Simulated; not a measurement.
## Charge state −1 of N_Al in AlN (F-43m)

One charge state (−1) of a antisite in AlN (F-43m), run in a cell of 54 host atoms with 1 Al taken out and 1 N put in.

Program: an electronic-structure code. Level of theory: plane-wave PAW DFT, r2SCAN; relaxation and single points of a defect supercell at fixed charge in a uniform background. Results are calculated unless marked as measured.

## (1) The starting structure

The cell holds 54 atoms: 26 Al and 28 N. Its edges and angles: a = 9.269 Å, b = 9.269 Å, c = 9.269 Å, α = 60.0°, β = 60.0°, γ = 60.0°. It derives from AlN (space group F-43m). Nearest the centre at fractional (0.333, 0.667, 0.667): N35 at 0.00 Å, N34 at 1.89 Å, N30 at 1.89 Å, N18 at 1.89 Å, N36 at 1.89 Å, Al23 at 3.09 Å, Al31 at 3.09 Å, Al5 at 3.09 Å. The cell carries charge −1.

As a file:

```xyz
54
Lattice="0.0000 6.5542 6.5542 6.5542 0.0000 6.5542 6.5542 6.5542 0.0000" Properties=species:S:1:pos:R:3 pbc="T T T"
Al    0.0000    0.0000    0.0000
N     1.0924    1.0924    1.0924
Al    2.1847    2.1847    0.0000
N     3.2771    3.2771    1.0924
Al    4.3695    4.3695    0.0000
N     5.4618    5.4618    1.0924
Al    2.1847    0.0000    2.1847
N     3.2771    1.0924    3.2771
Al    4.3695    2.1847    2.1847
N     5.4618    3.2771    3.2771
Al    6.5542    4.3695    2.1847
N     7.6466    5.4618    3.2771
Al    4.3695    0.0000    4.3695
N     5.4618    1.0924    5.4618
Al    6.5542    2.1847    4.3695
N     7.6466    3.2771    5.4618
Al    8.7389    4.3695    4.3695
N     9.8313    5.4618    5.4618
Al    0.0000    2.1847    2.1847
N     1.0924    3.2771    3.2771
Al    2.1847    4.3695    2.1847
N     3.2771    5.4618    3.2771
Al    4.3695    6.5542    2.1847
N     5.4618    7.6466    3.2771
Al    2.1847    2.1847    4.3695
N     3.2771    3.2771    5.4618
Al    4.3695    4.3695    4.3695
N     5.4618    5.4618    5.4618
Al    6.5542    6.5542    4.3695
N     7.6466    7.6466    5.4618
Al    4.3695    2.1847    6.5542
N     5.4618    3.2771    7.6466
Al    6.5542    4.3695    6.5542
N     7.6466    5.4618    7.6466
N     8.7389    6.5542    6.5542
N     9.8313    7.6466    7.6466
Al    0.0000    4.3695    4.3695
N     1.0924    5.4618    5.4618
Al    2.1847    6.5542    4.3695
N     3.2771    7.6466    5.4618
Al    4.3695    8.7389    4.3695
N     5.4618    9.8313    5.4618
Al    2.1847    4.3695    6.5542
N     3.2771    5.4618    7.6466
Al    4.3695    6.5542    6.5542
N     5.4618    7.6466    7.6466
Al    6.5542    8.7389    6.5542
N     7.6466    9.8313    7.6466
Al    4.3695    4.3695    8.7389
N     5.4618    5.4618    9.8313
Al    6.5542    6.5542    8.7389
N     7.6466    7.6466    9.8313
Al    8.7389    8.7389    8.7389
N     9.8313    9.8313    9.8313
```

Screening for the image-charge correction: ε∞ = 4.64, ε0 = 8.51, computed on the host (DFPT, PBEsol, on the r2SCAN cell), and a cell off the functional's own equilibrium shifts the ionic part.

The cell's shortest repeat is 9.3 Å.

The run is spin-polarised, with the moment locked to 1 μB.

## (2) Geometry, r2SCAN

Random displacements of about 0.05 Å break the site symmetry at the start, so that the relaxation can reach a distorted minimum if there is one. Forces are taken at one point at (¼, ¼, ¼). The cell holds 1 electron more than the neutral one, with a uniform background that keeps it neutral on the whole. The electron count is odd, so at least one spin is unpaired; this run locks the moment at 1 μB.

Contents of qm1_M1.relax/input.yaml:

```yaml
crystal:
  lattice:
    - [0.0, 2.18472995, 2.18472995]
    - [2.18472995, 0.0, 2.18472995]
    - [2.18472995, 2.18472995, 0.0]
  atoms:
    - { symbol: Al, position: [0.0, 0.0, 0.0] }
    - { symbol: "N", position: [0.25, 0.25, 0.25] }
  supercell: [3, 3, 3]
  defects: [{ substitution: { at: 34, symbol: "N" } }]
total_charge: -1
basis:
  ecutwfc: 500
  xc_grid: 2
hamiltonian:
  xc: r2scan
  pseudopotentials: { kind: paw, paw: { folder: soft_1 } }
kpoints:
  mp_grid: { grid: [1, 1, 1], shift: [0.25, 0.25, 0.25] }
magnetization:
  spin_polarized: true
  initial_magnetization: 1
  spin_locking: { lock_magnetization: hard }
scf:
  occupations: { method: fixed }
  max_iter: 60
output:
  forces: true
  charged_corrections: { epsilon: 4.64, static_epsilon: 8.51 }
relax:
  f_tol: 0.02
  max_steps: 80
  random_displacement: { amplitude: 0.05, seed: 2582 }
checkpoint:
  write: "../qm1_M1.relax.run"
  compress: false
  write_wavefunctions: true
  write_every: 100000
```

The run is started by

```bash
$ dft run input.yaml --threads 4 --pin off --max-ram 7536MiB --backend cpu --events-out ev --progress --plain --runs-dir out
```

Numbers of over 12 decimals in the logs are rounded to 6 here.

Log:

```text
[... repeated set-up lines and file paths are left out, and long positions are rounded to six places ...]
Warning: This run holds its total moment fixed (magnetization.spin_locking.lock_magnetization: hard) and mixes its density by anderson or broyden (scf.mixing.algorithm, typed or taken by auto). [...]
Engine: dft, aarch64-unknown-linux-gnu
Pseudopotentials: kind: paw
Pseudopotential: Al, paw, valence charge 3, recommended cutoff 500 eV (meta_gga), soft_1/Al.paw
Pseudopotential: N, paw, valence charge 5, recommended cutoff 500 eV (meta_gga), soft_1/N.paw
Functional definition: r2SCAN
  parameter k0 = 0.174
  parameter k1 = 0.065
  parameter a1 = 4.9479
  exchange = r2scan_x(k0 = k0, k1 = k1, a1 = a1)
  correlation = r2scan_c
Crystal: 54 atoms, lattice volume = 563.102 Å³
Basis set: ecut = 500 eV, 14331 PW (Γ), exchange–correlation on 144×144×144 points (8 copies of the dense FFT grid, shifted against one another)
Bands: 164, of which v1, the nominal top of the filled ones, is band 110 counted from 1 (109 counted from 0)
Symmetry: 1 space group operations
k-points: 1
Non-local potential: Al, projectors of the file, l = 0: 2, l = 1: 2, l = 2: 1
Non-local potential: N, projectors of the file, l = 0: 2, l = 1: 2, l = 2: 1
PAW form: soft (Blöchl's): semilocal exchange-correlation on the pseudo side does not see the compensation charge
PAW frozen core: Al, regenerated for the run's functional (the file was generated under x = pbe(κ = 0.804, μ = 0.219515), c = pbe(β = 0.066725))
PAW frozen core: N, regenerated for the run's functional (the file was generated under x = pbe(κ = 0.804, μ = 0.219515), c = pbe(β = 0.066725))
PAW one-centre angular grid: Al, 302 points (default); XC on 160 Gauss nodes
PAW one-centre angular grid: N, 302 points (default); XC on 160 Gauss nodes
Initial density: superposition of atomic densities (chi_scale 0.1, normalization cell, long waves kept (reshape's long-wave potential 0.29 eV rms))
Starting moments: Σ|m| = 1 μB on 54 of 54 sites
Initial wavefunctions: pseudopotential atomic-orbital guess
Functional: x = r2scan, c = r2scan; τ floored in thin density (d = 2e-4 eV/Å³)
SCF iter   1: F=—  HF=-24917.844530 eV  |F-HF|=—  |Δ(HF+E_count)|=         —  Δρ=6.98e-2 (↑6.96e-2 ↓6.98e-2)  dr2=1.48e2  dr2_τ=3.86e0  dr2_m=4.68e-3  M=1.000 μB ∫|m|=1.001 μB  β_m=1.20  ethr=3.10e-3  ⟨swp⟩=5.0  Hψ=1088  notcnv=0  defer=102
preconditioner: auto → Resta (q_TF=auto, 2.331 Å⁻¹)  ε∞=3.4  [insulator: Δε(μ)=0.564 eV  Ē_g=15.073 eV  n_scr=112 (ndim 8)  ℏωp=23.2 eV  f_vac=0.000  ε∞_Penn≈3.4]
spin=Collinear: Resta preconditioning applied to the charge; magnetization (m = ρ↑ − ρ↓) channel mixes plain (no charge-response kernel on spin).
SCF iter   2: F=—  HF=-24889.959508 eV  |F-HF|=—  |Δ(HF+E_count)|=    2.79e1  Δρ=3.61e-2 (↑3.61e-2 ↓3.47e-2)  dr2=3.21e1  dr2_τ=4.92e-1  dr2_m=2.43e-1  M=1.000 μB ∫|m|=1.096 μB  β_m=1.20  ethr=3.10e-3  ⟨swp⟩=3.0  Hψ=582  notcnv=0  defer=104  κ⁻¹=1.0e0(r=1)
SCF iter   3: F=—  HF=-24886.800574 eV  |F-HF|=—  |Δ(HF+E_count)|=    3.16e0  Δρ=1.99e-2 (↑1.99e-2 ↓1.99e-2)  dr2=7.23e0  dr2_τ=7.82e-2  dr2_m=7.68e-3  M=1.000 μB ∫|m|=1.236 μB  β_m=1.20  ethr=3.10e-3  ⟨swp⟩=2.0  Hψ=573  notcnv=0  defer=99  κ⁻¹=9.6e-2(r=2)
SCF iter   4: F=—  HF=-24887.351687 eV  |F-HF|=—  |Δ(HF+E_count)|=   5.51e-1  Δρ=1.25e-2 (↑1.22e-2 ↓1.25e-2)  dr2=1.80e0  dr2_τ=2.53e-2  dr2_m=7.41e-3  M=1.000 μB ∫|m|=1.242 μB  β_m=1.20  ethr=3.10e-3  ⟨swp⟩=3.0  Hψ=497  notcnv=0  defer=104  κ⁻¹=7.8e-3(r=3)
SCF iter   5: F=—  HF=-24887.617343 eV  |F-HF|=—  |Δ(HF+E_count)|=   2.66e-1  Δρ=5.00e-3 (↑5.00e-3 ↓4.92e-3)  dr2=2.74e-1  dr2_τ=5.40e-3  dr2_m=1.66e-3  M=1.000 μB ∫|m|=1.244 μB  β_m=1.20  ethr=8.20e-4  ⟨swp⟩=2.0  Hψ=427  notcnv=0  defer=105  κ⁻¹=2.3e-3(r=4)
SCF iter   6: F=—  HF=-24887.651162 eV  |F-HF|=—  |Δ(HF+E_count)|=   3.38e-2  Δρ=1.32e-3 (↑1.16e-3 ↓1.32e-3)  dr2=1.61e-2  dr2_τ=4.07e-4  dr2_m=1.38e-3  M=1.000 μB ∫|m|=1.264 μB  β_m=1.20  ethr=1.25e-4  ⟨swp⟩=2.0  Hψ=375  notcnv=0  defer=105  κ⁻¹=2.5e-4(r=5)
SCF iter   7: F=—  HF=-24887.658977 eV  |F-HF|=—  |Δ(HF+E_count)|=   7.81e-3  Δρ=6.93e-4 (↑6.93e-4 ↓6.92e-4)  dr2=5.34e-3  dr2_τ=8.71e-5  dr2_m=5.78e-5  M=1.000 μB ∫|m|=1.269 μB  β_m=1.20  ethr=7.37e-6  ⟨swp⟩=2.5  Hψ=456  notcnv=0  defer=105  κ⁻¹=5.4e-5(r=6)
SCF iter   8: F=—  HF=-24887.660128 eV  |F-HF|=—  |Δ(HF+E_count)|=   1.15e-3  Δρ=3.99e-4 (↑3.99e-4 ↓3.94e-4)  dr2=1.82e-3  dr2_τ=3.34e-5  dr2_m=1.56e-5  M=1.000 μB ∫|m|=1.268 μB  β_m=1.20  ethr=2.44e-6  ⟨swp⟩=2.0  Hψ=448  notcnv=0  defer=105  κ⁻¹=1.0e-5(r=7)
SCF iter   9: F=—  HF=-24887.660800 eV  |F-HF|=—  |Δ(HF+E_count)|=   6.72e-4  Δρ=1.09e-4 (↑1.09e-4 ↓1.07e-4)  dr2=1.79e-4  dr2_τ=2.52e-6  dr2_m=1.64e-6  M=1.000 μB ∫|m|=1.268 μB  β_m=1.20  ethr=8.32e-7  ⟨swp⟩=2.0  Hψ=426  notcnv=0  defer=105  κ⁻¹=1.3e-6(r=8)
SCF iter  10: F=—  HF=-24887.660877 eV  |F-HF|=—  |Δ(HF+E_count)|=   7.71e-5  Δρ=6.12e-5 (↑6.12e-5 ↓5.61e-5)  dr2=4.78e-5  dr2_τ=4.69e-7  dr2_m=2.94e-7  M=1.000 μB ∫|m|=1.268 μB  β_m=1.20  ethr=8.15e-8  ⟨swp⟩=2.0  Hψ=396  notcnv=0  defer=105  κ⁻¹=1.3e-6(r=8)
SCF iter  11: F=—  HF=-24887.660885 eV  |F-HF|=—  |Δ(HF+E_count)|=   8.24e-6  Δρ=2.96e-5 (↑2.96e-5 ↓2.88e-5)  dr2=1.04e-5  dr2_τ=1.58e-7  dr2_m=7.73e-8  M=1.000 μB ∫|m|=1.268 μB  β_m=1.20  ethr=2.18e-8  ⟨swp⟩=2.0  Hψ=398  notcnv=0  defer=105  κ⁻¹=1.8e-6(r=8)
SCF iter  12: F=-24887.660888 eV  HF=-24887.660887 eV  |F-HF|=5.67e-7  |Δ(HF+E_count)|=   2.19e-6  Δρ=1.14e-5 (↑9.79e-6 ↓1.14e-5)  dr2=1.05e-6  dr2_τ=2.79e-8  dr2_m=3.75e-8  M=1.000 μB ∫|m|=1.268 μB  ethr=4.57e-9  ⟨swp⟩=3.0  Hψ=773  notcnv=0
SCF 1 converged in 12 iterations: F = -24887.660888 eV  dr2 = 1.05e-6
  greatest PAW one-centre occupation: 0.903 electrons in one spin orbital (limit 2), on the N atom at site 34 (counted from 0), in its partial waves of l = 0
relax step   1: F+E_penalty+E_count = -24887.66088788 eV  Δ(F+E_penalty+E_count) = +0.000e0 eV  max|allowed force component| = 3.814e0 eV/Å  Δτ_max = 0.0000 Å  (12 SCF iters, dr2 threshold 1.00e-5 eV, accepted)
[... the SCF cycles and remarks between the steps are left out from here to the last step ...]
relax step   2: F+E_penalty+E_count = -24889.46603138 eV  Δ(F+E_penalty+E_count) = -1.805e0 eV  max|allowed force component| = 1.780e0 eV/Å  Δτ_max = 0.1987 Å  (8 SCF iters, dr2 threshold 1.00e-4 eV, accepted)
relax step   3: F+E_penalty+E_count = -24890.45943325 eV  Δ(F+E_penalty+E_count) = -9.934e-1 eV  max|allowed force component| = 4.903e-1 eV/Å  Δτ_max = 0.1962 Å  (8 SCF iters, dr2 threshold 1.00e-4 eV, accepted)
[...]
relax step  16: F+E_penalty+E_count = -24890.95712449 eV  Δ(F+E_penalty+E_count) = -7.349e-4 eV  max|allowed force component| = 2.119e-2 eV/Å  Δτ_max = 0.0068 Å  (9 SCF iters, accepted)
SCF iter   1: F=—  HF=-24890.957415 eV  |F-HF|=—  |Δ(HF+E_count)|=         —  Δρ=4.70e-5 (↑4.70e-5 ↓4.07e-5)  dr2=3.85e-5  dr2_τ=4.37e-5  dr2_m=1.20e-6  M=1.000 μB ∫|m|=1.124 μB  β_m=1.20  ethr=3.63e-7  ⟨swp⟩=4.0  Hψ=651  notcnv=0  defer=105
SCF iter   2: F=—  HF=-24890.957179 eV  |F-HF|=—  |Δ(HF+E_count)|=   2.37e-4  Δρ=3.08e-5 (↑3.08e-5 ↓3.07e-5)  dr2=2.08e-5  dr2_τ=7.81e-8  dr2_m=6.34e-8  M=1.000 μB ∫|m|=1.124 μB  β_m=1.20  ethr=1.76e-8  ⟨swp⟩=2.0  Hψ=563  notcnv=0  defer=98  κ⁻¹=1.0e0(r=1)
SCF iter   3: F=—  HF=-24890.957175 eV  |F-HF|=—  |Δ(HF+E_count)|=   4.04e-6  Δρ=1.72e-5 (↑1.72e-5 ↓1.69e-5)  dr2=6.20e-6  dr2_τ=2.98e-8  dr2_m=1.38e-8  M=1.000 μB ∫|m|=1.123 μB  β_m=1.20  ethr=9.50e-9  ⟨swp⟩=2.0  Hψ=397  notcnv=0  defer=98  κ⁻¹=9.0e-2(r=2)
SCF iter   4: F=—  HF=-24890.957174 eV  |F-HF|=—  |Δ(HF+E_count)|=   9.69e-7  Δρ=5.64e-6 (↑5.47e-6 ↓5.64e-6)  dr2=4.22e-7  dr2_τ=4.26e-9  dr2_m=5.15e-9  M=1.000 μB ∫|m|=1.123 μB  β_m=1.20  ethr=2.83e-9  ⟨swp⟩=2.0  Hψ=449  notcnv=0  defer=98  κ⁻¹=3.5e-3(r=3)
SCF iter   5: F=—  HF=-24890.957174 eV  |F-HF|=—  |Δ(HF+E_count)|=   1.21e-7  Δρ=3.24e-6 (↑3.20e-6 ↓3.24e-6)  dr2=1.27e-7  dr2_τ=1.39e-9  dr2_m=1.26e-9  M=1.000 μB ∫|m|=1.123 μB  β_m=1.20  ethr=4.57e-11  ⟨swp⟩=4.0  Hψ=939  notcnv=0  κ⁻¹=1.2e-3(r=4)
SCF iter   6: F=-24890.957174 eV  HF=-24890.957174 eV  |F-HF|=1.20e-8  |Δ(HF+E_count)|=   5.14e-8  Δρ=1.41e-6 (↑1.41e-6 ↓1.41e-6)  dr2=2.55e-8  dr2_τ=3.18e-10  dr2_m=6.95e-10  M=1.000 μB ∫|m|=1.123 μB  ethr=4.57e-11  ⟨swp⟩=3.0  Hψ=774  notcnv=0
SCF 17 converged in 6 iterations: F = -24890.957174 eV  dr2 = 2.55e-8
relax step  17: F+E_penalty+E_count = -24890.95717373 eV  Δ(F+E_penalty+E_count) = -4.924e-5 eV  max|allowed force component| = 4.152e-3 eV/Å  Δτ_max = 0.0019 Å  (6 SCF iters, accepted)
NSCF: frozen V_eff on 1 k-points
the band table was solved once a step of the walk had ended and its energy, with any forces and stress, was formed, with the checks that follow a solve (1889 applications of the Hamiltonian). They found nothing against the state; [...]
iter 1 solved again at ethr=1.16e-11 eV; its pass at ethr=3.10e-3 eV (dr2=2.55e-8 eV) is discarded
SCF iter   1: F=—  HF=-24890.957174 eV  |F-HF|=—  |Δ(HF+E_count)|=         —  Δρ=1.41e-6 (↑1.41e-6 ↓1.41e-6)  dr2=2.55e-8  dr2_τ=3.18e-10  dr2_m=6.95e-10  M=1.000 μB ∫|m|=1.123 μB  β_m=1.20  ethr=1.16e-11  ⟨swp⟩=1.0  Hψ=914  notcnv=0
SCF iter   2: F=-24890.957174 eV  HF=-24890.957174 eV  |F-HF|=9.12e-9  |Δ(HF+E_count)|=   6.61e-9  Δρ=1.02e-6 (↑1.02e-6 ↓1.01e-6)  dr2=1.33e-8  dr2_τ=1.43e-10  dr2_m=2.11e-10  M=1.000 μB ∫|m|=1.123 μB  ethr=1.16e-11  ⟨swp⟩=2.5  Hψ=636  notcnv=0
SCF 18 converged in 2 iterations: F = -24890.957174 eV  dr2 = 1.33e-8
NSCF: frozen V_eff on 1 k-points
the band table was solved once a step of the walk had ended and its energy, with any forces and stress, was formed, with the checks that follow a solve (1293 applications of the Hamiltonian). They found nothing against the state; [...]
SCF converged after 2 iterations
Stability not checked: this state was not tested for a lower state beside it, because the mixer in use, unlike msr1, does not test its closes by its own steps (another_mixer; see scf.mixing.algorithm and scf.lower_state_search)
Magnetization: 1.0000 μB (110.0000 up, 109.0000 down)
Absolute magnetization: 1.1260 μB (∫|ρ↑−ρ↓|, with the PAW one-centre terms)
Spin contamination: 0.0094 ħ² per cell (⟨S²⟩ above its minimum at these occupations)
Per-site moments (μB) at R_I (Å): [(-4.899611728223577e-6, 0.778147), (9.398744550822843e-5, 0.779111), (0.000148185, 0.776076), [... 51 left out ...]
Free energy (F): -24890.957174 eV
Harris-Foulkes:  -24890.957174 eV  (|F-HF|=9.12e-9)
Internal energy: -24890.957174 eV  (E = F + TS)
E sigma→0 (E₀):  -24890.957174 eV
Fermi energy:    8.165958 (↑ 8.165958, ↓ 7.960331) eV
--- Per-component energies (eV) ---
  E_band       = 271.703724
  E_kinetic    = 4375.251045
  E_local      = -5965.270331  (includes V_loc(G=0)·N_el)
  E_nonlocal   = 1207.684076
  E_hartree    = 2201.291402
  E_xc         = -2627.366118
  E_vxc        = -3240.346842  (∫ρ·V_xc dr)
  E_paw        = -15989.869710  (= ΣΔE_a)
  E_vpaw       = -682.359926  (= ΣTr[D̂ρ^β])
  E_aug_tail   = -0.000157  (compensation charges beyond the density's cutoff)
  E_vtau       = 174.163215  (kinetic-family band-sum trace: ∫τ·v_τ [+ j·A + Jᵃ·Aᵃ] dr)
  E_ewald      = -8090.286755
  E_core_change = -2.390625  (= ΣΔE_core)
  E_smearing   = -0.000000  (= −TS)
  E_closure    = 0.000000  (closes the sum)
  E_deformation_potential = -16.950239  (in the stress; not in F)
  Σ components = -24890.957174   (vs F -24890.957174, Δ=0.00e0)
--- Forces (eV/Å), atoms counted from 1 ---
  atom   1  Al    -0.00039343    -0.00000552    -0.00115875
  atom   2  N     -0.00045023     0.00061602    -0.00043590
  [... 2 atoms left out ...]
  atom   5  Al    -0.00024192    -0.00009732    -0.00243799
  [... 7 atoms left out ...]
  atom  13  Al    -0.00029200    -0.00164185     0.00050559
  [... 4 atoms left out ...]
  atom  18  N     -0.00011373     0.00234480     0.00181864
  [... 4 atoms left out ...]
  atom  23  Al    -0.00149088    -0.00075066    -0.00069618
  [... 6 atoms left out ...]
  atom  30  N      0.00065949    -0.00102292     0.00056123
  atom  31  Al    -0.00119965    -0.00092255    -0.00269460
  [... 2 atoms left out ...]
  atom  34  N      0.00310004     0.00387452    -0.00192129
  atom  35  N      0.00008985    -0.00000930    -0.00000990
  atom  36  N     -0.00000168    -0.00065642     0.00331502
  [... 16 atoms left out ...]
  atom  53  Al    -0.00126547    -0.00079803    -0.00026285
  [... 1 atom left out ...]
  max |Σ_I F_I| component: 3.27e-2 eV/Å
--- Charged-cell corrections in eV (Makov–Payne, q = -1.000 e, ε = 8.510) ---
  F (periodic)     = -24890.957174  (uncorrected; the corrections below are reported, never added to it)
  E_corr1          = +0.295917  (monopole, q²α_M/2εL)
  F Makov-Payne    = -24890.661257  (F + E_corr1; no measured alignment; for a localised charge, not one spread in a band: unchecked)
  no potential alignment in this run, which stands beside a crystal: run the host's input off dft write-host-input, and read the two finished runs by dft place-levels (neither reads a slab, a wire or a sheet, whose cell leaves a vacuum)
--- Band table (eV) ---
  k-point 0 ↑: bands = ["-13.0636", "-9.0493", "-8.3573", "-8.0260", [... 156 left out ...] "17.8823", "17.9306", "18.2600", "18.4907"]
  k-point 0 ↓: bands = ["-12.5903", "-9.0427", "-8.3520", "-8.0212", [... 156 left out ...] "17.9128", "17.9753", "18.3128", "18.5477"]
--- Relaxed structure (17 steps of the walk, 16 accepted, 0 SCFs on fresh bases) ---
  F+E_penalty+E_count = -24890.95717373 eV   max|allowed force component| = 4.152e-3 eV/Å
  atoms:
    - { symbol: Al, position: [0.001717, 0.000235, 0.000111] }
    - { symbol: N, position: [0.084274, 0.084521, 0.084602] }
    [... 2 atoms left out ...]
    - { symbol: Al, position: [0.000257, 0.002887, 0.669126] }
    [... 7 atoms left out ...]
    - { symbol: Al, position: [0.002918, 0.669189, -0.003066] }
    [... 4 atoms left out ...]
    - { symbol: N, position: [0.057912, 0.765358, 0.755353] }
    [... 4 atoms left out ...]
    - { symbol: Al, position: [0.336076, -0.005835, 0.672957] }
    [... 6 atoms left out ...]
    - { symbol: N, position: [0.433007, 0.390289, 0.755374] }
    - { symbol: Al, position: [0.335828, 0.668181, -0.004726] }
    [... 2 atoms left out ...]
    - { symbol: N, position: [0.409972, 0.742414, 0.427034] }
    - { symbol: N, position: [0.318603, 0.651003, 0.587286] }
    - { symbol: N, position: [0.425562, 0.757925, 0.759882] }
    [... 16 atoms left out ...]
    - { symbol: Al, position: [0.661796, 0.668433, 0.672958] }
    [... 1 atom left out ...]
```

The job ended after 4.1 min (4 threads of Arm Neoverse V2, shared host; peak memory 1.8 GiB; 16 min of CPU time).

The steps of the relaxation:

```csv
step,energy less that of the first step (eV),largest force component (eV/Å)
1,0.0000,3.8141
2,-1.8051,1.7797
3,-2.7985,0.4903
4,-2.8950,0.3471
5,-2.9296,0.4213
6,-3.0027,0.5494
7,-3.1311,0.9228
8,-3.1839,0.5617
9,-3.2213,0.2613
10,-3.2231,0.5571
11,-3.2466,0.5282
12,-3.2108,0.7811
13,-3.2784,0.2344
14,-3.2933,0.1650
15,-3.2955,0.0447
16,-3.2962,0.0212
17,-3.2963,0.0042
```

Relaxation step 12 was tried and not accepted.

The atoms that moved most (Å, from the sites as typed, ahead of the random displacement, the mean shift of all atoms taken out):

```csv
atom,dx,dy,dz,length
N35,-0.624,-0.624,-0.200,0.905
N18,0.134,-0.139,-0.067,0.205
N30,-0.139,0.135,-0.066,0.205
N36,0.115,0.115,0.110,0.197
Al33,-0.038,-0.038,-0.091,0.105
N34,0.017,0.016,-0.094,0.097
N20,0.024,0.048,-0.022,0.058
N50,0.048,0.024,-0.022,0.057
```

The largest force component ends at 0.0042 eV/Å, within the tolerance of 0.02 eV/Å. The energy fell by 3.30 eV, counted from the randomly displaced start.

Neighbours of N35 at the end:

```csv
atom,distance (Å)
N34,1.357
N18,2.171
N30,2.172
Al33,2.263
Al29,2.567
Al17,2.568
N28,2.870
N16,2.870
```

Among the atoms that came to bonding distance: N34–N35 1.36 Å (from 1.89).

(Part 1 of 2 ends here.)

[Logs are printed without paths, hosts, clocks, repeated set-up lines and the standing remarks that a program may print on its own settings, such as how far it seeks lower states.]

[Hosts, paths, dates, database ids (printed as entryN), source tags and the programs' standing remarks are cut or masked in the printed files.]

[A defect's name tells the site on which it was built; relaxed atoms can leave that site.]

[For some hosts the program warned that the k-mesh of the response run may be too coarse for force constants and the static dielectric constant; such warnings are not shown here.]
